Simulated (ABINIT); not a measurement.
NaHO (P4/nmm), treated twice.

```xyz
6
Lattice="4.4103 0.0000 0.0000 0.0000 4.4103 0.0000 0.0000 0.0000 3.2154" Properties=species:S:1:pos:R:3 pbc="T T T"
Na    0.0000    0.0000    0.0000
Na    2.2052    2.2052    0.0000
H     0.0000    2.2052    1.7224
H     2.2052    0.0000    1.4930
O     0.0000    2.2052    0.7564
O     2.2052    0.0000    2.4590
```

The cell and positions are those that the Materials Project relaxed with its own functionals (PBE, PBE+U or r2SCAN), kept fixed.

The first (ABINIT, G0W0 on LDA, norm-conserving files, 2×2×4 mesh, 57 bands, screening to 106.1 eV, Godby-Needs plasmon pole) moved the gap on the mesh from 3.19 eV to 6.17 eV.

Q: What gap does the second give (ABINIT, evGW on LDA, norm-conserving files, 2×2×4 mesh, 57 bands, screening to 106.1 eV, Godby-Needs plasmon pole, carried to self-consistency)?

7.62 eV, that is +1.45 eV from the first. Updating W too weakens the screening and widens the gap further.

The 2×2×4 mesh is coarse for this cell, which bears on the long-range parts of exchange and screening.

In the updated screening the q = 0 part is built from Kohn-Sham bands under a rigid shift, the other q from the quasiparticle levels.

Wall times in the study that this comes from, which may hold more runs than are used here (ABINIT, LDA, NaHO, 6 atoms, cutoff 38 Ha), all on 4 MPI ranks of Intel Xeon Platinum 8259CL at 2.50GHz (Skylake/Cascade Lake), shared host:

| run | k-mesh | bands | screening cutoff | frequencies | runs | wall time |
| --- | --- | --- | --- | --- | --- | --- |
| SCF | 6×6×6 | – | – | – | 1 | 70 s |
| states at fixed density | 2×2×4 | 61 | – | – | 1 | 30 s |
| screening | 2×2×4 | 57 | 3.9 Ha | plasmon pole | 1 | 28 s |
| G0W0 self-energy | 2×2×4 | 57 | 3.9 Ha | plasmon pole | 1 | 7 s |
| screening, one cycle | 2×2×4 | 57 | 3.9 Ha | plasmon pole | 8 | 8.8 to 21 s each |
| evGW self-energy, one cycle | 2×2×4 | 57 | 3.9 Ha | plasmon pole | 4 | 72 to 73 s each |

Each time is that of one step. Some steps read the files of earlier runs, which need not all be listed here.

[Paths, hosts, dates, memory and timing lines, banners, echoed tables and standing remarks are left out of the program output.]

[Logs are printed without paths, hosts, clocks, repeated set-up lines and the standing remarks that a program may print on its own settings, such as how far it seeks lower states.]

[Runs of the session that timed out or met a known fault of the program may be left out.]

[Hosts, paths, dates, database ids (printed as entryN), source tags and the programs' standing remarks are cut or masked in the printed files.]

[G0W0 gaps are taken among the corrected bands and points alone; a level outside them can change the order at an edge.]

[Where the unnamed code stands beside ABINIT at settings called matched, ABINIT's density can come from a denser mesh and the files from another edition; pairs whose starting gaps differed by over 0.03 eV were left out, so agreement reads better than it is.]
